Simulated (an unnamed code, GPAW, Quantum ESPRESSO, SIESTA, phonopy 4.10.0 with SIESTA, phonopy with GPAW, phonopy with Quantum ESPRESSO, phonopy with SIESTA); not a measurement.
# TiS2 (P-3m1): frozen phonons in the unit cell, part 2 of 2

Wanted: relaxed cell and Γ modes of TiS2 (P-3m1), from more than one program.

Quantum ESPRESSO 7.5; DFT LDA, plane waves, GBRV ultrasoft pseudopotentials (first level; the others are named where they enter).

So far, highest optical zone-centre mode (no LO-TO term) (cm⁻¹): step 5 (force constants by phonopy, Quantum ESPRESSO LDA (own cell)) 389; step 8 (from forces to phonons, GPAW LDA (own cell)) 391.

The database entry behind the starting cell is an old determination (1949), so it need not match the best structure at ambient conditions.

**11. Forces on displaced atoms, SIESTA LDA DZP (own cell)**

Contents of forces.py:

```python
import os
import numpy as np
from ase.io import read, write
from ase.units import Rydberg
from ase.calculators.siesta import Siesta
from ase.calculators.siesta.parameters import Species
from glob import glob

def calculator(label):
    return Siesta(label='siesta', directory=label, command='mpirun -n 4 siesta < PREFIX.fdf > PREFIX.out', xc='PW92', basis_set='DZP',
                  energy_shift=0.005 * Rydberg, mesh_cutoff=800 * Rydberg, spin='non-polarized', pseudo_path=os.path.abspath('pseudo'), symlink_pseudos=True,
                  species=[Species(symbol=e, basis_set='DZP', pseudopotential=e + '.psml') for e in ['Ti', 'S']],
                  fdf_arguments={'kgrid.MonkhorstPack': ['15 0 0 0.0', '0 15 0 0.0', '0 0 8 0.0'], 'SCF.DM.Tolerance': 1e-6, 'MaxSCFIterations': 200, 'SCF.MustConverge': True,
                                 'ElectronicTemperature': '0.1 eV', 'SCF.Mixer.Weight': 0.2, 'SCF.Mixer.History': 8, 'Diag.ParallelOverK': True,
                                 'Grid.CellSampling': ['0.5 0.5 0.0', '0.5 0.0 0.5', '0.0 0.5 0.5']})

forces = []
for name in sorted(glob('POSCAR-*')):
    atoms = read(name, format='vasp')
    atoms.calc = calculator(name.replace('POSCAR', 'disp'))
    forces.append(atoms.get_forces())
    print(name, 'energy', round(atoms.get_potential_energy(), 6), 'eV  largest force', round(float(abs(forces[-1]).max()), 5), 'eV/A', flush=True)
np.save('forces.npy', np.array(forces))
```

Contents of POSCAR:

```
Ti S 
 1.0000000000000000
     3.2984824275189015    0.0000000000000000    0.0000000000000000
    -1.6492412137594508    2.8565695761679324    0.0000000000000000
     0.0000000000000000    0.0000000000000000    5.4080158000000003
 Ti  S  
   1   2
Direct
  0.0000000000000000  0.0000000000000000  0.0000000000000000
  0.3333333333333334  0.6666666666666666  0.2666389000000000
  0.6666666666666667  0.3333333333333333  0.7333611000000000
```

Contents of displace.py:

```python
import phonopy
from phonopy.interface.calculator import read_crystal_structure, write_supercells_with_displacements

cell, info = read_crystal_structure('POSCAR', interface_mode='vasp')
ph = phonopy.Phonopy(cell, supercell_matrix=[1, 1, 1], primitive_matrix='P')
ph.generate_displacements(distance=0.02)
write_supercells_with_displacements('vasp', ph.supercell, ph.supercells_with_displacements)
ph.save('phonopy_disp.yaml')
print(len(ph.supercells_with_displacements), 'displaced supercells of', len(ph.supercell), 'atoms')
```

On the command line:

```console
python displace.py
python forces.py
```

Worked out from the results:

```
net force left over, by displaced cell : 1.30e-4, 1.00e-4, 8.00e-5 eV/Å
```

The largest force components lie between 0.19 and 0.27 eV/Å.

**12. Force constants by phonopy, SIESTA LDA DZP (own cell)**

Contents of phonons.py:

```python
import numpy as np
import phonopy

ph = phonopy.load('phonopy_disp.yaml', produce_fc=False, is_nac=False)
f = np.load('forces.npy')
ph.forces = f - f.mean(axis=1, keepdims=True)
ph.produce_force_constants()
ph.symmetrize_force_constants()
ph.run_qpoints([[0, 0, 0]])
print('THz', np.round(ph.qpoints.frequencies[0], 3))
ph.set_irreps([0, 0, 0], degeneracy_tolerance=0.05)
ph.show_irreps()
```

On the command line:

```console
python phonons.py
```

Numbers from this step:

| Property | Result |
| --- | --- |
| highest optical zone-centre mode (no LO-TO term) | 392.7 cm⁻¹ |
| lowest optical zone-centre mode | 193.2 cm⁻¹ |

No LO-TO term; unit eigenvectors of the mass-weighted matrix. Modes at Γ, with each element's share of the kinetic energy:

| mode | frequency (cm⁻¹) | Ti % | S % |
| --- | --- | --- | --- |
| 1 | 0.0 | 43 | 57 |
| 2 | 0.0 | 43 | 57 |
| 3 | 0.0 | 43 | 57 |
| 4 | 193.2 | 57 | 43 |
| 5 | 193.2 | 57 | 43 |
| 6 | 246.6 | 0 | 100 |
| 7 | 246.6 | 0 | 100 |
| 8 | 352.2 | 0 | 100 |
| 9 | 392.7 | 57 | 43 |

The highest optical mode goes from 389 cm⁻¹ in the first level to 393 cm⁻¹, in a cell 1.5 % smaller, which alone would push it that way.

**13. The two compared: Quantum ESPRESSO LDA GBRV ultrasoft 40 (own cell) and SIESTA LDA DZP (own cell)**

Modes are paired by rank here, not by symmetry.

Worked out from the results:

| Property | Result |
| --- | --- |
| root-mean-square difference | 4.76 cm⁻¹ |
| largest difference | 9.19 cm⁻¹ |

Mode numbers are those of the first run; the acoustic modes at Γ are left out. Frequencies side by side, by row:

| q (reciprocal lattice) | mode | Quantum ESPRESSO LDA GBRV ultrasoft 40 (own cell) (cm⁻¹) | SIESTA LDA DZP (own cell) (cm⁻¹) |
| --- | --- | --- | --- |
| 0 0 0 | 4 | 197.4 | 193.2 |
| 0 0 0 | 5 | 197.4 | 193.2 |
| 0 0 0 | 6 | 247.8 | 246.6 |
| 0 0 0 | 7 | 247.8 | 246.6 |
| 0 0 0 | 8 | 343 | 352.2 |
| 0 0 0 | 9 | 389.1 | 392.7 |

The largest difference on the solved modes is 9.2 cm⁻¹, 2.4 % of the first level's highest frequency, between 343 and 352 cm⁻¹ as paired by rank.

**14. The ladder**

Results are set side by side.

Optical modes at the zone centre, no LO-TO term. Levels:

| level | volume (Å³/atom) | highest (cm⁻¹) | median (cm⁻¹) | lowest optical (cm⁻¹) | imaginary modes |
| --- | --- | --- | --- | --- | --- |
| Quantum ESPRESSO LDA GBRV ultrasoft 40 (own cell) | 17.25 | 389.1 | 247.8 | 197.4 | 0 |
| GPAW LDA 600 (own cell) | 17.19 | 390.5 | 247.8 | 197.1 | 0 |
| SIESTA LDA DZP (own cell) | 16.98 | 392.7 | 246.6 | 193.2 | 0 |

The highest mode spans 389.1 to 392.7 cm⁻¹ over the rows.

**15. Results**

```json
{
  "space group after relaxation": "P-3m1",
  "highest and lowest optical mode, Quantum ESPRESSO LDA GBRV ultrasoft 40 (own cell)": "389 and 197 cm⁻¹",
  "highest and lowest optical mode, GPAW LDA 600 (own cell)": "390 and 197 cm⁻¹",
  "highest and lowest optical mode, SIESTA LDA DZP (own cell)": "393 and 193 cm⁻¹",
  "highest optical zone-centre mode (no LO-TO term) (first level)": "389.1 cm⁻¹"
}
```

What this shows: With Quantum ESPRESSO LDA the optical modes of TiS2 at the zone centre run from 197 to 389 cm⁻¹, so it is stable at Γ. Each in its own relaxed cell, GPAW LDA 600 misses Quantum ESPRESSO LDA GBRV ultrasoft 40 by 0.21 %, and SIESTA LDA DZP, the farthest, misses it by 1.2 % of its highest frequency (root mean square). GPAW LDA 600 (own cell) and SIESTA LDA DZP (own cell) stand 1.0 % apart by the same measure. Where modes are paired by rank, a crossing of modes can hide larger changes than these shares show. No row of the table has an imaginary mode at the zone centre; other wavevectors were not solved. These are harmonic frequencies at zero temperature: anharmonic shifts and linewidths and thermal expansion are left out. In a metal the frequencies hang on the k mesh and the smearing, most of all near Kohn anomalies. The unnamed code's run uses PAW files made for PBE under another functional. The electrons are smeared by 0.1 eV in the forces, which acts like an electron temperature; in a metal or semimetal, modes can move by several per cent with it and with the k mesh.

[Host names and launcher messages were left out of these logs when they were recorded.]

[Logs are printed without paths, hosts, clocks, repeated set-up lines and the standing remarks that a program may print on its own settings, such as how far it seeks lower states.]

[Hosts, paths, dates, database ids (printed as entryN), source tags and the programs' standing remarks are cut or masked in the printed files.]
